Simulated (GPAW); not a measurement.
Planning a run of GPAW 26.7.0 on GeS. The input:

```python
import json
import numpy as np
from gpaw.mpi import world
from ase import Atoms
from gpaw import GPAW, PW, FermiDirac

atoms = Atoms(['Ge', 'Ge', 'S', 'S'],
    cell=[[3.6460000000, 0.0000000000, 0.0000000000],
      [0.0000000000, 4.2990000000, 0.0000000000],
      [0.0000000000, 0.0000000000, 13.7000000000]],
    scaled_positions=[[0.2500000000, 0.3723000000, 0.4021518321],
      [0.7500000000, 0.8723000000, 0.5978481679],
      [0.2500000000, 0.5023000000, 0.5761211314],
      [0.7500000000, 0.0023000000, 0.4238788686]],
    pbc=(True, True, False))
calc = GPAW(mode=PW(450),
    xc='PBE',
    kpts={'size': (10, 8, 1), 'gamma': True},
    occupations=FermiDirac(0.001),
    nbands=-8,
    convergence={'density': 1e-6, 'bands': -3},
    maxiter=100,
    txt='gs.txt')
atoms.calc = calc
res = {'energy': atoms.get_potential_energy(), 'forces': atoms.get_forces(), 'stress': atoms.get_stress()}
kpts = calc.get_ibz_k_points()
res['kpts'] = kpts
res['eigenvalues'] = [calc.get_eigenvalues(kpt=k) for k in range(len(kpts))]
res['n_electrons'] = calc.get_number_of_electrons()
calc.write('gs.gpw')

if world.rank == 0:
    with open('result.json', 'w') as f:
        json.dump(res, f, default=lambda x: x.tolist())
```

```sh
mpirun -n 4 gpaw python run.py
```

How long will it take on 4 MPI ranks of Arm Neoverse V1, shared host, and how much memory?

It took 24 s; on shared hardware allow 12 s to 47 s. Peak host memory was 0.83 GiB.

[Paths, hosts, dates, memory and timing lines, banners, echoed tables and standing remarks are left out of the program output.]

[Logs are printed without paths, hosts, clocks, repeated set-up lines and the standing remarks that a program may print on its own settings, such as how far it seeks lower states.]

[Runs of the session that timed out or met a known fault of the program may be left out.]

[Hosts, paths, dates, database ids (printed as entryN), source tags and the programs' standing remarks are cut or masked in the printed files.]
